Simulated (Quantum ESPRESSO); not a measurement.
# The (111) face of bcc Be (18-atom slab): surface electronic structure, part 3 of 4

Wanted: the bands by layer, the work function or ionisation potential, and valence spectra of the (111) face of bcc Be (18-atom slab).

Quantum ESPRESSO 7.5; DFT, PBEsol, plane waves, ultrasoft GBRV pseudopotentials, scalar-relativistic.

So far. Step 2 (The crystal that the slab is cut from): The run ends at a pressure of -1.92 GPa.

This is not the structure that Be takes at ambient pressure and room temperature (hexagonal, No. 194); it is a model or a phase of other conditions.

**4. Self-consistent run**

The self-consistent run comes first.

The input, scf.in:

```
&control
  calculation = 'scf'
  prefix = 'pes'
  outdir = './tmp'
  pseudo_dir = './pp'
  tprnfor = .true.
/
&system
  ibrav = 0
  nat = 18
  ntyp = 1
  ecutwfc = 40.0
  ecutrho = 200.0
  occupations = 'smearing'
  nbnd = 50
  smearing = 'fd'
  degauss = 0.00367
/
&electrons
  conv_thr = 1.8e-08
  mixing_beta = 0.3
  electron_maxstep = 120
  mixing_mode = 'local-TF'
/
ATOMIC_SPECIES
Be 9.0122 be_pbesol_v1.4.uspp.F.UPF
CELL_PARAMETERS angstrom
 3.544361210 0.000000000 0.000000000
 1.772180600 3.069505410 0.000000000
 0.000000000 0.000000000 26.299323200
ATOMIC_POSITIONS crystal
Be 0.000000000 0.000000000 0.729842610
Be 0.333333330 0.333333330 0.702344370
Be 0.666666670 0.666666670 0.690892150
Be 0.000000000 0.000000000 0.652511790
Be 0.333333330 0.333333330 0.621153290
Be 0.666666670 0.666666670 0.596749110
Be 0.000000000 0.000000000 0.568774550
Be 0.333333330 0.333333330 0.541264730
Be 0.666666670 0.666666670 0.513754910
Be 0.000000000 0.000000000 0.486245090
Be 0.333333330 0.333333330 0.458735270
Be 0.666666670 0.666666670 0.431225450
Be 0.000000000 0.000000000 0.403250890
Be 0.333333330 0.333333330 0.378846710
Be 0.666666670 0.666666670 0.347488210
Be 0.000000000 0.000000000 0.309107850
Be 0.333333330 0.333333330 0.297655630
Be 0.666666670 0.666666670 0.270157390
K_POINTS automatic
12 12 1 0 0 0
```

Started as:

```console
OMP_NUM_THREADS=1 mpirun -n 8 pw.x -nk 8 -in scf.in > scf.out
```

The program printed:

```text
[banner, memory and clock lines left out]
Program PWSCF v.7.5 starts

          URL

     Message from routine setup:
     using ibrav=0 with symmetry is DISCOURAGED, use correct ibrav instead

     G-vector sticks info

     bravais-lattice index     =            0
     lattice parameter (alat)  =       6.6979  a.u.
     unit-cell volume          =    1930.8456 (a.u.)^3
     number of atoms/cell      =           18
     number of atomic types    =            1
     number of electrons       =        72.00
     number of Kohn-Sham states=           50
     kinetic-energy cutoff     =      40.0000  Ry
     charge density cutoff     =     200.0000  Ry
     scf convergence threshold =      1.8E-08
     mixing beta               =       0.3000
     number of iterations used =            8  local-TF  mixing
     Exchange-correlation= SLA  PW   PSX  PSC
                           (   1   4  10   8   0   0   0)

     celldm(1)=   6.697872  celldm(2)=   0.000000  celldm(3)=   0.000000
     celldm(4)=   0.000000  celldm(5)=   0.000000  celldm(6)=   0.000000

     crystal axes: (cart. coord. in units of alat)
               a(1) = (   1.000000   0.000000   0.000000 )
               a(2) = (   0.500000   0.866025   0.000000 )
               a(3) = (   0.000000   0.000000   7.420046 )

     reciprocal axes: (cart. coord. in units 2 pi/alat)
               b(1) = (  1.000000 -0.577351  0.000000 )
               b(2) = (  0.000000  1.154701  0.000000 )
               b(3) = (  0.000000  0.000000  0.134770 )

     PseudoPot. # 1 for Be read from file:
     ./pp/be_pbesol_v1.4.uspp.F.UPF
     Pseudo is Ultrasoft, Zval =  4.0
     Generated by new atomic code, or converted to UPF format
     Using radial grid of  769 points,  6 beta functions with:
                l(1) =   0
                l(2) =   0
                l(3) =   0
                l(4) =   1
                l(5) =   1
                l(6) =   2
     Q(r) pseudized with 10 coefficients,  rinner =    1.000   1.000   1.000
                                                       1.000   1.000

     atomic species   valence    mass     pseudopotential
     Be                4.00     9.01220     Be( 1.00)

     12 Sym. Ops., with inversion, found ( 6 have fractional translation)

   Cartesian axes

     site n.     atom                  positions (alat units)
         1        Be     tau(   1) = (   0.0000000   0.0000000   5.4154657  )
         2        Be     tau(   2) = (   0.5000000   0.2886750   5.2114275  )
         3        Be     tau(   3) = (   1.0000000   0.5773500   5.1264515  )
         4        Be     tau(   4) = (   0.0000000   0.0000000   4.8416675  )
         5        Be     tau(   5) = (   0.5000000   0.2886750   4.6089860  )
         6        Be     tau(   6) = (   1.0000000   0.5773500   4.4279058  )
         7        Be     tau(   7) = (   0.0000000   0.0000000   4.2203333  )
         8        Be     tau(   8) = (   0.5000000   0.2886750   4.0162092  )
         9        Be     tau(   9) = (   1.0000000   0.5773500   3.8120851  )
        10        Be     tau(  10) = (   0.0000000   0.0000000   3.6079609  )
        11        Be     tau(  11) = (   0.5000000   0.2886750   3.4038368  )
        12        Be     tau(  12) = (   1.0000000   0.5773500   3.1997127  )
        13        Be     tau(  13) = (   0.0000000   0.0000000   2.9921402  )
        14        Be     tau(  14) = (   0.5000000   0.2886750   2.8110600  )
        15        Be     tau(  15) = (   1.0000000   0.5773500   2.5783785  )
        16        Be     tau(  16) = (   0.0000000   0.0000000   2.2935945  )
        17        Be     tau(  17) = (   0.5000000   0.2886750   2.2086185  )
        18        Be     tau(  18) = (   1.0000000   0.5773500   2.0045803  )

     number of k points=    19  Fermi-Dirac smearing, width (Ry)=  0.0037
                       cart. coord. in units 2pi/alat
        k(    1) = (   0.0000000   0.0000000   0.0000000), wk =   0.0138889
        k(    2) = (   0.0000000   0.0962251   0.0000000), wk =   0.0833333
        k(    3) = (   0.0000000   0.1924502   0.0000000), wk =   0.0833333
        k(    4) = (   0.0000000   0.2886753   0.0000000), wk =   0.0833333
        k(    5) = (   0.0000000   0.3849004   0.0000000), wk =   0.0833333
        k(    6) = (   0.0000000   0.4811254   0.0000000), wk =   0.0833333
        k(    7) = (   0.0000000  -0.5773505   0.0000000), wk =   0.0416667
        k(    8) = (   0.0833333   0.1443376   0.0000000), wk =   0.0833333
        k(    9) = (   0.0833333   0.2405627   0.0000000), wk =   0.1666667
        k(   10) = (   0.0833333   0.3367878   0.0000000), wk =   0.1666667
        k(   11) = (   0.0833333   0.4330129   0.0000000), wk =   0.1666667
        k(   12) = (   0.0833333  -0.6254631   0.0000000), wk =   0.1666667
        k(   13) = (   0.1666667   0.2886753   0.0000000), wk =   0.0833333
        k(   14) = (   0.1666667   0.3849004   0.0000000), wk =   0.1666667
        k(   15) = (   0.1666667  -0.6735756   0.0000000), wk =   0.1666667
        k(   16) = (   0.1666667  -0.5773505   0.0000000), wk =   0.0833333
        k(   17) = (   0.2500000  -0.7216882   0.0000000), wk =   0.0833333
        k(   18) = (   0.2500000  -0.6254631   0.0000000), wk =   0.1666667
        k(   19) = (   0.3333333  -0.5773505   0.0000000), wk =   0.0277778

     Dense  grid:    91999 G-vectors     FFT dimensions: (  36,  36, 225)

     Smooth grid:    66171 G-vectors     FFT dimensions: (  27,  27, 216)

     Initial potential from superposition of free atoms

     starting charge      71.9971, renormalised to      72.0000

     negative rho (up, down):  1.531E-04 0.000E+00
     Starting wfcs are   90 randomized atomic wfcs

     per-process dynamical memory:   124.4 Mb

     Self-consistent Calculation

     iteration #  1     ecut=    40.00 Ry     beta= 0.30
     Davidson diagonalization with overlap
     ethr =  1.00E-02,  avg # of iterations =  2.0

     negative rho (up, down):  4.288E-07 0.000E+00

     total energy              =    -505.59262782 Ry
     estimated scf accuracy    <       0.85489424 Ry

     iteration #  2     ecut=    40.00 Ry     beta= 0.30
     Davidson diagonalization with overlap
     ethr =  1.19E-03,  avg # of iterations =  1.0

     negative rho (up, down):  7.440E-07 0.000E+00

     total energy              =    -505.37679469 Ry
     estimated scf accuracy    <       0.69333197 Ry

     iteration #  3     ecut=    40.00 Ry     beta= 0.30
     Davidson diagonalization with overlap
     ethr =  9.63E-04,  avg # of iterations =  2.0

     negative rho (up, down):  8.939E-08 0.000E+00

[...]
ethr =  7.88E-06,  avg # of iterations = 10.5

     negative rho (up, down):  7.806E-03 0.000E+00

     total energy              =    -505.44511344 Ry
     estimated scf accuracy    <       0.01779972 Ry

     iteration # 12     ecut=    40.00 Ry     beta= 0.30
     Davidson diagonalization with overlap
     ethr =  7.88E-06,  avg # of iterations =  9.6

     negative rho (up, down):  5.087E-03 0.000E+00

     total energy              =    -505.44690058 Ry
     estimated scf accuracy    <       0.00011936 Ry

     iteration # 13     ecut=    40.00 Ry     beta= 0.30
     Davidson diagonalization with overlap
     ethr =  1.66E-07,  avg # of iterations =  4.1

     negative rho (up, down):  7.766E-04 0.000E+00

     total energy              =    -505.44689834 Ry
     estimated scf accuracy    <       0.00016595 Ry

     iteration # 14     ecut=    40.00 Ry     beta= 0.30
     Davidson diagonalization with overlap
     ethr =  1.66E-07,  avg # of iterations = 10.1

     negative rho (up, down):  4.844E-04 0.000E+00

     total energy              =    -505.44693744 Ry
     estimated scf accuracy    <       0.00000196 Ry

     iteration # 15     ecut=    40.00 Ry     beta= 0.30
     Davidson diagonalization with overlap
     ethr =  2.72E-09,  avg # of iterations =  4.2

     negative rho (up, down):  1.605E-04 0.000E+00

     total energy              =    -505.44695233 Ry
     estimated scf accuracy    <       0.00000091 Ry

     iteration # 16     ecut=    40.00 Ry     beta= 0.30
     Davidson diagonalization with overlap
     ethr =  1.26E-09,  avg # of iterations =  7.5

     negative rho (up, down):  1.619E-04 0.000E+00

     total energy              =    -505.44695222 Ry
     estimated scf accuracy    <       0.00000031 Ry

     iteration # 17     ecut=    40.00 Ry     beta= 0.30
     Davidson diagonalization with overlap
     ethr =  4.32E-10,  avg # of iterations =  2.0

     negative rho (up, down):  1.388E-04 0.000E+00

     End of self-consistent calculation

          k = 0.0000 0.0000 0.0000 (  8273 PWs)   bands (ev):

   -97.0760 -97.0760 -97.0434 -97.0246 -96.9841 -96.9801 -96.9565 -96.9560
   -96.9386 -96.9384 -96.7675 -96.7675 -96.6275 -96.6274 -96.3523 -96.3523
   -95.6419 -95.6418  -9.0947  -8.3601  -7.5447  -6.6183  -5.2760  -3.6532
    -2.1446  -0.5340   1.2557   1.7551   1.7552   1.8459   1.8459   2.5449
     2.5449   2.7405   2.7405   3.0385   3.4858   3.4858   3.6233   3.6233
     4.4645   4.4645   4.5283   4.5283   4.6959   5.8415   5.8415   5.8916
     5.8916   5.9468

          k = 0.0000 0.0962 0.0000 (  8261 PWs)   bands (ev):

   -97.0760 -97.0759 -97.0430 -97.0247 -96.9840 -96.9799 -96.9565 -96.9559
   -96.9387 -96.9386 -96.7675 -96.7674 -96.6275 -96.6275 -96.3523 -96.3522
   -95.6418 -95.6418  -9.0137  -8.2788  -7.4634  -6.5389  -5.2000  -3.5786
    -2.0714  -0.4782   0.3940   0.6287   1.1706   1.2884   1.4798   2.0505
     2.3813   2.8119   2.8439   3.1759   3.3482   3.4257   3.6868   4.0342
     4.4254   4.6453   4.8090   4.9277   5.0622   5.5417   5.8007   6.1889
     6.2976   6.4346

          k = 0.0000 0.1925 0.0000 (  8268 PWs)   bands (ev):

   -97.0759 -97.0759 -97.0419 -97.0253 -96.9838 -96.9795 -96.9562 -96.9558
   -96.9394 -96.9392 -96.7674 -96.7674 -96.6276 -96.6276 -96.3522 -96.3522
   -95.6419 -95.6419  -8.7706  -8.0345  -7.2193  -6.3008  -4.9726  -3.3573
    -1.8603  -1.1104  -0.3894  -0.3336  -0.2765   0.4952   0.5252   1.0220
[...]
6.5420   6.8186

          k = 0.0000 0.2887 0.0000 (  8242 PWs)   bands (ev):

[...]
7.2822   7.3433

          k = 0.0000 0.3849 0.0000 (  8228 PWs)   bands (ev):

[...]
7.8058   8.1150

          k = 0.0000 0.4811 0.0000 (  8242 PWs)   bands (ev):

[...]
8.0167   8.6124

          k = 0.0000-0.5774 0.0000 (  8266 PWs)   bands (ev):

[...]
8.0824   8.7060

          k = 0.0833 0.1443 0.0000 (  8253 PWs)   bands (ev):

[...]
6.4244   6.6510

          k = 0.0833 0.2406 0.0000 (  8255 PWs)   bands (ev):

[...]
6.9590   7.1674

          k = 0.0833 0.3368 0.0000 (  8237 PWs)   bands (ev):

[...]
7.1396   7.6925

          k = 0.0833 0.4330 0.0000 (  8248 PWs)   bands (ev):

[...]
8.0494   8.4535

          k = 0.0833-0.6255 0.0000 (  8264 PWs)   bands (ev):

[...]
8.0122   8.6553

          k = 0.1667 0.2887 0.0000 (  8249 PWs)   bands (ev):

[...]
7.0109   7.3888

          k = 0.1667 0.3849 0.0000 (  8236 PWs)   bands (ev):

[...]
7.6688   7.7161

          k = 0.1667-0.6736 0.0000 (  8236 PWs)   bands (ev):

[...]
8.0426   8.3525

          k = 0.1667-0.5774 0.0000 (  8268 PWs)   bands (ev):

[...]
7.9750   8.8061

          k = 0.2500-0.7217 0.0000 (  8237 PWs)   bands (ev):

[...]
7.5734   8.0604

          k = 0.2500-0.6255 0.0000 (  8244 PWs)   bands (ev):

[...]
-1.1474  -0.2510   0.0126   1.3875   1.5026   3.7749   3.9520   4.5564
     4.8295   5.2804   6.1138   6.6192   6.7654   7.1963   7.5372   8.0914
     8.2765   8.7415

          k = 0.3333-0.5774 0.0000 (  8241 PWs)   bands (ev):

   -97.0757 -97.0757 -97.0322 -97.0322 -96.9834 -96.9773 -96.9543 -96.9543
   -96.9429 -96.9429 -96.7669 -96.7669 -96.6280 -96.6280 -96.3519 -96.3518
   -95.6421 -95.6420  -5.2474  -5.2398  -5.2398  -4.4897  -4.4897  -4.4828
    -3.7053  -3.7053  -3.6167  -2.8659  -2.8659  -2.7570  -1.7911  -1.7911
    -1.7836  -0.0988  -0.0988   1.1913   1.4018   3.9176   3.9176   4.6826
     4.6826   5.1610   6.4137   6.4137   7.1691   8.4019   8.4019   8.4917
     8.8015   9.0337

     the Fermi energy is     2.4129 ev

!    total energy              =    -505.44695275 Ry
     estimated scf accuracy    <          3.5E-09 Ry
     smearing contrib. (-TS)   =      -0.00190518 Ry
     internal energy E=F+TS    =    -505.44504757 Ry

     The total energy is F=E-TS. E is the sum of the following terms:
     one-electron contribution =   -3783.34305160 Ry
     hartree contribution      =    1818.32089399 Ry
     xc contribution           =     -89.09582044 Ry
     ewald contribution        =    1548.67293048 Ry

     convergence has been achieved in  17 iterations

     Forces acting on atoms (cartesian axes, Ry/au):

     atom    1 type  1   force =     0.00000000    0.00000000    0.00059322
     atom    2 type  1   force =     0.00000000   -0.00000000    0.00005330
     atom    3 type  1   force =     0.00000000   -0.00000000    0.00048600
     atom    4 type  1   force =     0.00000000   -0.00000000    0.00063225
     atom    5 type  1   force =     0.00000000   -0.00000000    0.00061266
     atom    6 type  1   force =     0.00000000    0.00000000   -0.00011029
     atom    7 type  1   force =     0.00000000    0.00000000    0.01528472
     atom    8 type  1   force =     0.00000000   -0.00000000   -0.00789853
     atom    9 type  1   force =     0.00000000    0.00000000   -0.00448414
     atom   10 type  1   force =    -0.00000000   -0.00000000    0.00448414
     atom   11 type  1   force =    -0.00000000    0.00000000    0.00789853
     atom   12 type  1   force =     0.00000000    0.00000000   -0.01528472
     atom   13 type  1   force =    -0.00000000   -0.00000000    0.00011029
     atom   14 type  1   force =     0.00000000    0.00000000   -0.00061266
     atom   15 type  1   force =     0.00000000    0.00000000   -0.00063225
     atom   16 type  1   force =    -0.00000000    0.00000000   -0.00048600
     atom   17 type  1   force =    -0.00000000   -0.00000000   -0.00005330
     atom   18 type  1   force =     0.00000000   -0.00000000   -0.00059322

     Total force =     0.025199     Total SCF correction =     0.000097

     XML data file, charge density, pseudopotentials, collected wavefunctions

                                        0.00s GPU  (     300 calls)
```

Elapsed: 59 s, on 8 MPI ranks of Arm Neoverse V2, shared host; 7.9 min of CPU time.

**5. Planar potential and vacuum level**

pp.x writes the bare plus Hartree potential and average.x takes its planar mean, whose flat part in the vacuum is the vacuum level.

The input, pp.in:

```
&inputpp
  prefix = 'pes'
  outdir = './tmp'
  filplot = 'v.dat'
  plot_num = 11
/
```

The input, average.in:

```
1
v.dat
1.0
400
3
3.779
```

Started as:

```console
OMP_NUM_THREADS=1 pp.x -in pp.in > pp.out
OMP_NUM_THREADS=1 average.x < average.in > average.out
```

The program printed:

```text
[banner, memory and clock lines left out]
Program POST-PROC v.7.5 starts

          URL

     ./tmp/pes.save/

     IMPORTANT: XC functional enforced from input :
     Exchange-correlation= PBESOL
                           (   1   4  10   8   0   0   0)
     Any further DFT definition will be discarded
     Please, verify this is what you really want

     G-vector sticks info

     negative rho (up, down):  1.388E-04 0.000E+00

     Calling punch_plot, plot_num =  11
     Writing data to file  v.dat
     Message from routine chdens:
     namelist plot not found or invalid, exiting
```

Run time: 1.6 s. Hardware: 1 MPI rank.

Numbers from this step:

```
work function, upper face : 3.975 eV
work function, lower face : 3.975 eV
```

The planar mean, electrostatic potential oscillates, so the rows of the table below give means over windows of 0.72 Å about each position, cut where the curve ends. Its maxima inside the range that stand out by 2 % of the span (Å: eV): 9.07: -4.09, 9.86: -5.50, 10.65: -6.08, 11.31: -5.81, 12.03: -5.93, 12.76: -5.96, 13.54: -5.96, 14.27: -5.93, 14.99: -5.81, 15.65: -6.08, 16.44: -5.50, 17.23: -4.09. Its minima: 7.69: -7.43, 9.60: -5.79, 10.32: -6.93, 10.98: -6.77, 11.70: -6.79, 12.43: -6.86, 13.15: -6.86, 13.87: -6.86, 14.60: -6.79, 15.32: -6.77, 15.98: -6.93, 16.70: -5.79, 18.61: -7.43.

From the Fermi level. The planar mean, electrostatic potential by z; means over each step:

```csv
z (Å),"planar mean, electrostatic potential (eV)"
0.36,3.98
1.08,3.98
1.80,3.98
2.52,3.98
3.24,3.97
3.96,3.97
4.68,3.93
5.40,3.70
6.12,2.36
6.84,-2.00
7.56,-6.69
8.28,-6.33
9.00,-4.43
9.72,-5.63
10.44,-6.49
11.16,-6.29
11.88,-6.35
12.60,-6.40
13.32,-6.40
14.04,-6.39
14.76,-6.30
15.48,-6.43
16.20,-6.23
16.92,-5.00
17.64,-5.04
18.36,-7.15
19.08,-4.71
19.80,0.306
20.52,3.26
21.24,3.86
21.96,3.96
22.68,3.97
23.40,3.97
24.12,3.98
24.84,3.98
25.56,3.98
```

(Part 3 of 4 ends here.)

[Logs are printed without paths, hosts, clocks, repeated set-up lines and the standing remarks that a program may print on its own settings, such as how far it seeks lower states.]

[Hosts, paths, dates, database ids (printed as entryN), source tags and the programs' standing remarks are cut or masked in the printed files.]

[Maps of the electrostatic potential energy from the unnamed code leave out the sawtooth potential of an applied field or a dipole correction, so their vacuum need not be flat; work functions include it.]
